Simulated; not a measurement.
# Bands by layer and vacuum level of trilayer T-CdI2, part 2 of 2

Wanted: the bands by layer, the work function or ionisation potential, and valence spectra of trilayer T-CdI2.

DFT, PBEsol, plane-wave PAW, default files, scalar-relativistic (the session's first sound run).

So far, gap on the k-mesh (eV): step 3 (relaxing the atoms) 2.39.

### Step 4. Bands by layer (continued)

This run's widths, added to any smearing of the DOS itself: Gaussian 0.3 eV, Lorentzian 0.2 eV plus 0.03 an eV of depth. Table of intensity by binding energy, zero at the valence-band maximum; values in % of the maximum within 13 eV:

| binding energy (eV) | 21.2 eV | 60 eV | 1486.7 eV | 2984.3 eV | 5950 eV |
| --- | --- | --- | --- | --- | --- |
| -1.0 | 2.86 | 0.141 | 0.486 | 0.860 | 1.71 |
| -0.5 | 7.64 | 0.239 | 1.16 | 2.15 | 4.39 |
| 0.0 | 61.4 | 1.26 | 8.67 | 16.6 | 34.3 |
| 0.5 | 99.2 | 2.03 | 13.6 | 26.1 | 54.1 |
| 1.0 | 77.8 | 1.45 | 10.6 | 20.4 | 42.4 |
| 1.5 | 71.2 | 1.14 | 9.65 | 18.8 | 39.3 |
| 2.0 | 63.9 | 1.10 | 8.76 | 17.0 | 35.6 |
| 2.5 | 46.7 | 0.931 | 6.66 | 12.8 | 26.8 |
| 3.0 | 35.7 | 0.853 | 5.39 | 10.3 | 21.8 |
| 3.5 | 29.6 | 1.00 | 5.46 | 10.6 | 23.4 |
| 4.0 | 28.5 | 1.18 | 5.67 | 10.9 | 24.0 |
| 4.5 | 6.23 | 0.882 | 1.79 | 2.84 | 5.47 |
| 5.0 | 2.73 | 1.15 | 1.48 | 1.86 | 2.82 |
| 5.5 | 2.26 | 1.80 | 2.00 | 2.24 | 2.86 |
| 6.0 | 2.79 | 3.33 | 3.47 | 3.65 | 4.14 |
| 6.5 | 5.55 | 8.33 | 8.41 | 8.57 | 9.02 |
| 7.0 | 24.9 | 41.3 | 41.0 | 41.1 | 41.6 |
| 7.5 | 56.5 | 93.0 | 93.4 | 93.4 | 93.3 |
| 8.0 | 12.9 | 20.6 | 21.0 | 21.1 | 21.6 |
| 8.5 | 3.65 | 5.60 | 5.81 | 6.03 | 6.74 |
| 9.0 | 1.77 | 2.59 | 2.83 | 3.14 | 4.12 |
| 9.5 | 1.08 | 1.52 | 1.85 | 2.31 | 3.78 |
| 10.0 | 0.743 | 1.05 | 1.59 | 2.36 | 4.87 |
| 10.5 | - | 0.875 | 2.02 | 3.64 | 8.96 |
| 11.0 | - | 1.21 | 5.02 | 10.4 | 28.3 |
| 11.5 | - | 2.60 | 14.8 | 32.1 | 89.3 |
| 12.0 | - | 1.39 | 8.58 | 18.8 | 52.3 |
| 12.5 | - | 0.559 | 2.73 | 5.80 | 15.9 |
| 13.0 | - | 0.325 | 1.12 | 2.24 | 5.91 |
| 13.5 | - | 0.236 | 0.647 | 1.23 | 3.13 |
| 14.0 | - | 0.187 | 0.442 | 0.800 | 1.97 |

Maxima picked by a test of local sharpness, so broad peaks and shoulders can be missing; peaks within 0.45 eV of a curve's cut are left out. Valence peaks, by row:

| photon energy (eV) | binding energy (eV) | height (% of the maximum within 13 eV) | main shell | its share (%) |
| --- | --- | --- | --- | --- |
| 21.2 | 7.391 | 60.29 | Cd 4d | 91.4 |
| 21.2 | 3.791 | 34.03 | I 5p | 98.55 |
| 21.2 | 1.641 | 71.58 | I 5p | 99.38 |
| 21.2 | 0.5911 | 100 | I 5p | 99.32 |
| 60 | 7.391 | 100 | Cd 4d | 99.9 |
| 1487 | 11.59 | 15.17 | I 5s | 90.54 |
| 1487 | 7.391 | 100 | Cd 4d | 98.8 |
| 1487 | 3.791 | 6.568 | I 5p | 66.04 |
| 1487 | 0.5911 | 13.69 | I 5p | 92.05 |
| 2984 | 11.59 | 33.05 | I 5s | 94.93 |
| 2984 | 7.391 | 100 | Cd 4d | 97.46 |
| 2984 | 3.791 | 12.76 | I 5p | 67.8 |
| 2984 | 0.5911 | 26.24 | I 5p | 95.41 |
| 5950 | 11.59 | 92.07 | I 5s | 97.43 |
| 5950 | 7.391 | 100 | Cd 4d | 93.73 |
| 5950 | 3.791 | 28.45 | I 5p | 64.24 |
| 5950 | 1.641 | 39.72 | I 5p | 96.38 |
| 5950 | 0.5911 | 54.38 | I 5p | 97.15 |

From the valence-band maximum. Table of planar mean, electrostatic potential by z:

| z (Å) | planar mean, electrostatic potential (eV) |
| --- | --- |
| 0 | 6.21 |
| 2 | 6.21 |
| 4 | 6.21 |
| 6 | 6.05 |
| 8 | -0.0609 |
| 10 | -2.03 |
| 12 | 0.909 |
| 14 | -0.180 |
| 16 | -2.63 |
| 18 | -0.134 |
| 20 | 1.97 |
| 22 | -1.70 |
| 24 | -0.405 |
| 26 | 5.97 |
| 28 | 6.21 |
| 30 | 6.21 |

Table of broadened DOS, unweighted empty DOS by E, zero at the valence-band maximum; read off at these points:

| E (eV) | broadened DOS, unweighted empty DOS (states/eV/cell) |
| --- | --- |
| -0.97 | 0 |
| -0.77 | 0 |
| -0.57 | 0 |
| -0.37 | 0 |
| -0.17 | 0 |
| 0.03 | 0 |
| 0.23 | 0 |
| 0.43 | 0 |
| 0.63 | 0 |
| 0.83 | 0 |
| 1.03 | 0 |
| 1.23 | 0 |
| 1.43 | 7.9e-5 |
| 1.63 | 0.00220 |
| 1.83 | 0.0302 |
| 2.03 | 0.210 |
| 2.23 | 0.793 |
| 2.43 | 1.85 |
| 2.63 | 3.26 |
| 2.73 | 4.10 |
| 2.93 | 5.66 |
| 3.13 | 6.19 |
| 3.33 | 5.18 |
| 3.53 | 3.10 |
| 3.73 | 1.20 |
| 3.93 | 0.353 |
| 4.13 | 0.269 |
| 4.33 | 0.368 |
| 4.53 | 0.757 |
| 4.73 | 2.13 |
| 4.93 | 3.93 |
| 5.13 | 4.42 |
| 5.33 | 4.22 |
| 5.53 | 5.66 |
| 5.73 | 8.25 |
| 5.93 | 9.97 |
| 6.13 | 11.3 |
| 6.33 | 12.4 |

Recipe: projected DOS times atomic cross section and asymmetry factor (linear light, 30° from the polarisation), occupied states only, Fermi edge at 300 K, a Lorentzian width of 0.2 eV growing by 0.03 eV per eV of binding energy, and a resolution of 0.3 eV. Each atom is damped by exp[−depth/(λ cos θ)], θ = 30° from the normal, λ from the universal curve. Curves are cut 10 eV under the photon energy, above any shell that the free atom's threshold puts out of reach, or at the lower edge of the window: 10.5 eV at 21.2 eV, 14.1 eV at 60 eV, 14.1 eV at 1486.7 eV, 14.1 eV at 2984.3 eV and 14.1 eV at 5950 eV. A star in tables and legends marks shells that hold the states left over by the projection (1.0 % of the filled ones), a stand-in for orbitals that the files don't project on. Matrix elements of the solid and inelastic losses aren't modelled, nor non-dipole terms, which matter above 3 keV.

Share of each shell in the spectrum's area (%), by photon energy:

| shell | 21.2 eV | 60 eV | 1486.7 eV | 2984.3 eV | 5950 eV |
| --- | --- | --- | --- | --- | --- |
| I 5s | 0.0 | 1.7 | 11.7 | 19.2 | 31.4 |
| I 5p | 83.8 | 2.6 | 23.7 | 33.9 | 41.1 |
| Cd 5s | 0.0 | 0.2 | 0.9 | 1.5 | 2.5 |
| Cd 4d | 16.0 | 95.5 | 63.6 | 45.2 | 24.9 |

Regions along c: top from 21.7 to 28.2 Å, middle from 13.6 to 18.6 Å.

States with weight above 0.08 nearest the zero at K of the zone, within the window kept, -4.1 to 7.0 eV (levels that the program groups as degenerate share a row):

| E (eV) | weight, total | weight, top | weight, middle |
| --- | --- | --- | --- |
| -2.87 | 2.00 | 0.20 | 0.98 |
| -2.59 | 2.00 | 0.56 | 0.07 |
| -2.42 | 1.00 | 0.14 | 0.49 |
| -2.29 | 2.00 | 0.48 | 0.70 |
| -2.18 | 1.00 | 0.28 | 0.01 |
| -1.99 | 1.00 | 0.15 | 0.42 |
| -1.10 | 2.00 | 0.41 | 0.68 |
| -0.62 | 2.00 | 0.58 | 0.09 |
| -0.21 | 2.00 | 0.28 | 0.82 |
| 2.71 | 1.00 | 0.16 | 0.42 |

States with weight above 0.08 nearest the zero at Γ of the zone, within the window kept, -4.1 to 7.0 eV (levels that the program groups as degenerate share a row):

| E (eV) | weight, total | weight, top | weight, middle |
| --- | --- | --- | --- |
| -1.49 | 1.00 | 0.20 | 0.29 |
| -0.82 | 1.00 | 0.29 | 0.06 |
| -0.56 | 2.00 | 0.10 | 1.18 |
| -0.47 | 2.00 | 0.34 | 0.19 |
| -0.38 | 2.00 | 0.43 | 0.60 |
| -0.21 | 2.00 | 0.49 | 0.88 |
| -0.16 | 1.00 | 0.16 | 0.36 |
| -0.10 | 2.00 | 0.59 | 0.09 |
| -0.04 | 2.00 | 0.29 | 0.79 |
| 2.55 | 1.00 | 0.20 | 0.35 |

States with weight above 0.08 nearest the zero at M of the zone, within the window kept, -4.1 to 7.0 eV (levels that the program groups as degenerate share a row):

| E (eV) | weight, total | weight, top | weight, middle |
| --- | --- | --- | --- |
| -1.69 | 1.00 | 0.30 | 0.05 |
| -1.56 | 1.00 | 0.27 | 0.02 |
| -1.44 | 1.00 | 0.21 | 0.35 |
| -1.28 | 1.00 | 0.21 | 0.33 |
| -0.71 | 1.00 | 0.17 | 0.32 |
| -0.50 | 1.00 | 0.17 | 0.47 |
| -0.47 | 1.00 | 0.29 | 0.06 |
| -0.43 | 1.00 | 0.17 | 0.37 |
| -0.28 | 1.00 | 0.28 | 0.02 |
| -0.11 | 1.00 | 0.13 | 0.44 |

The largest force component on a free atom is 0.072 eV/Å. The relaxation held a dispersion term that this run leaves out, so the two needn't agree; the term doesn't enter the levels.

### Step 5. With spin–orbit coupling

This step: DFT, PBEsol, plane-wave PAW, default files, with spin-orbit coupling.

Spin–orbit coupling splits and shifts levels of heavy atoms, so the bands are solved again with spinors.

File input.yaml:

```yaml
crystal:
  lattice:
    - [4.2440000002, 0.0, 0.0]
    - [-2.1220000001, 3.6754118138, 0.0]
    - [0.0, 0.0, 32.1365256]
  atoms:
    - { symbol: I, position: [0.3333333333, 0.6666666667, 0.7526559194] }
    - { symbol: Cd, position: [0.0, 0.0, 0.7003761509] }
    - { symbol: I, position: [0.6666666667, 0.3333333333, 0.6483611294] }
    - { symbol: I, position: [0.3333333333, 0.6666666667, 0.5519090857] }
    - { symbol: Cd, position: [0.0, 0.0, 0.5] }
    - { symbol: I, position: [0.6666666667, 0.3333333333, 0.4480909143] }
    - { symbol: I, position: [0.3333333333, 0.6666666667, 0.3516388706] }
    - { symbol: Cd, position: [0.0, 0.0, 0.2996238491] }
    - { symbol: I, position: [0.6666666667, 0.3333333333, 0.2473440806] }
kpoints:
  mp_grid: { grid: [6, 6, 1] }
  band_path:
    path:
      - [0.3333333333333, 0.3333333333333, 0.0]
      - [0.0, 0.0, 0.0]
      - [0.5, 0.0, 0.0]
      - [0.3333333333333, 0.3333333333333, 0.0]
    npoints: 20
scf:
  occupations: { method: fermi_dirac, width: 0.02 }
  n_extra_bands: 34
hamiltonian:
  xc: pbesol
  pseudopotentials: { kind: paw_fr }
output:
  forces: true
  write_potential: true
  volumetric_format: []
  fatbands: true
magnetization:
  noncollinear: true
  spin_orbit: true
```

Command:

```
dft run input.yaml --threads 4 --pin off --max-ram 12288MiB --backend cpu --events-out ev --progress --plain --runs-dir out
```

The job ended after 9 min (4 threads of Intel Xeon Platinum 8259CL at 2.50GHz (Skylake/Cascade Lake), shared host; peak memory 8.1 GiB).

This step gave:

```yaml
free_energy: -69176.6730 eV
fermi_energy: 3.050 eV
gap_on_the_k_mesh: 2.105 eV
gap_on_the_path: 2.094 eV
least_direct_gap_on_the_path: 2.263 eV
valence_top_on_path: 0 eV
ionisation_potential_upper_face: 5.950 eV
upper_vacuum_level_less_the_lowest_empty_level_kohn_sham_affinity: 3.845 eV
ionisation_potential_lower_face: 5.950 eV
```

The electronic bands at the labelled points (eV, zero at the valence-band maximum; v1 is the highest filled band, c1 the lowest empty one):

| point | v4 | v3 | v2 | v1 | c1 | c2 | c3 | c4 |
| --- | --- | --- | --- | --- | --- | --- | --- | --- |
| K | -0.62 | -0.62 | -0.39 | -0.39 | 2.40 | 2.40 | 2.81 | 2.81 |
| halfway | -0.31 | -0.31 | -0.21 | -0.21 | 2.97 | 2.97 | 3.03 | 3.03 |
| Γ | -0.06 | -0.06 | 0.00 | 0.00 | 2.26 | 2.26 | 2.72 | 2.72 |
| halfway | -0.27 | -0.27 | -0.04 | -0.04 | 2.61 | 2.61 | 2.91 | 2.91 |
| M | -0.36 | -0.36 | -0.30 | -0.30 | 2.10 | 2.10 | 2.15 | 2.15 |
| halfway | -0.55 | -0.55 | -0.39 | -0.39 | 2.49 | 2.49 | 2.61 | 2.61 |
| K | -0.62 | -0.62 | -0.39 | -0.39 | 2.40 | 2.40 | 2.81 | 2.81 |

Side by side:

| quantity | this run | base run | difference |
| --- | --- | --- | --- |
| ionisation potential, upper face (eV) | 5.9502 | 6.2149 | -0.265 |
| upper vacuum level less the lowest empty level (Kohn–Sham affinity) (eV) | 3.8453 | 3.8869 | -0.0416 |
| gap on the path (eV) | 2.0941 | 2.3280 | -0.234 |
| gap on the k-mesh (eV) | 2.1049 | 2.3913 | -0.286 |

One result that differs is the gap on the k-mesh, 2.10 eV against 2.39 eV.

### Step 6. Results

| Item | Value |
| --- | --- |
| ionisation potential | 6.21 eV |
| electron affinity (Kohn–Sham) | 3.89 eV |
| Cd 4d centre of the filled part above −10 eV, from the plotted curve, middle | -7.31 eV |

What this shows: The valence top of trilayer T-CdI2 lies 6.21 eV below the vacuum and the lowest empty level 3.89 eV without spin–orbit coupling (5.95 and 3.85 eV with it). The gap on the path is indirect, from a point between K and Γ to a point between Γ and M; with spin–orbit coupling it is indirect, from Γ to a point between Γ and M, 2.09 eV. At 21.2 eV the valence spectrum has its highest listed peaks within 10.1 eV at 0.6 eV (I 5p), 1.6 eV (I 5p), 3.8 eV (I 5p) and 7.4 eV (Cd 4d). At 1486.7 eV the valence spectrum has its highest listed peak within 13 eV at 7.4 eV (Cd 4d). The shell named is the one with most of the intensity, cross sections included, not always the one with most states there. In the main run, from 1486.7 eV towards hard X-rays the I 5s share grows by 20 points, as its cross section falls more slowly with photon energy than those of the shells it gains on. With spin-orbit coupling on, the ionisation potential moves from 6.21 to 5.95 eV. Where the k-mesh misses a band edge that the path finds, ionisation potential and affinity are moved to the path's edges (step: bands). Semilocal functionals put filled localised shells such as Cd 4d too near the top of the filled states. The affinity uses the Kohn–Sham gap, which is too small, so the true affinity is lower and the true ionisation potential usually higher.

[Logs are printed without paths, hosts, clocks, repeated set-up lines and the standing remarks that a program may print on its own settings, such as how far it seeks lower states.]

[Hosts, paths, dates, database ids (printed as entryN), source tags and the programs' standing remarks are cut or masked in the printed files.]

[Maps of the electrostatic potential energy from the program leave out the sawtooth potential of an applied field or a dipole correction, so their vacuum need not be flat; work functions include it.]
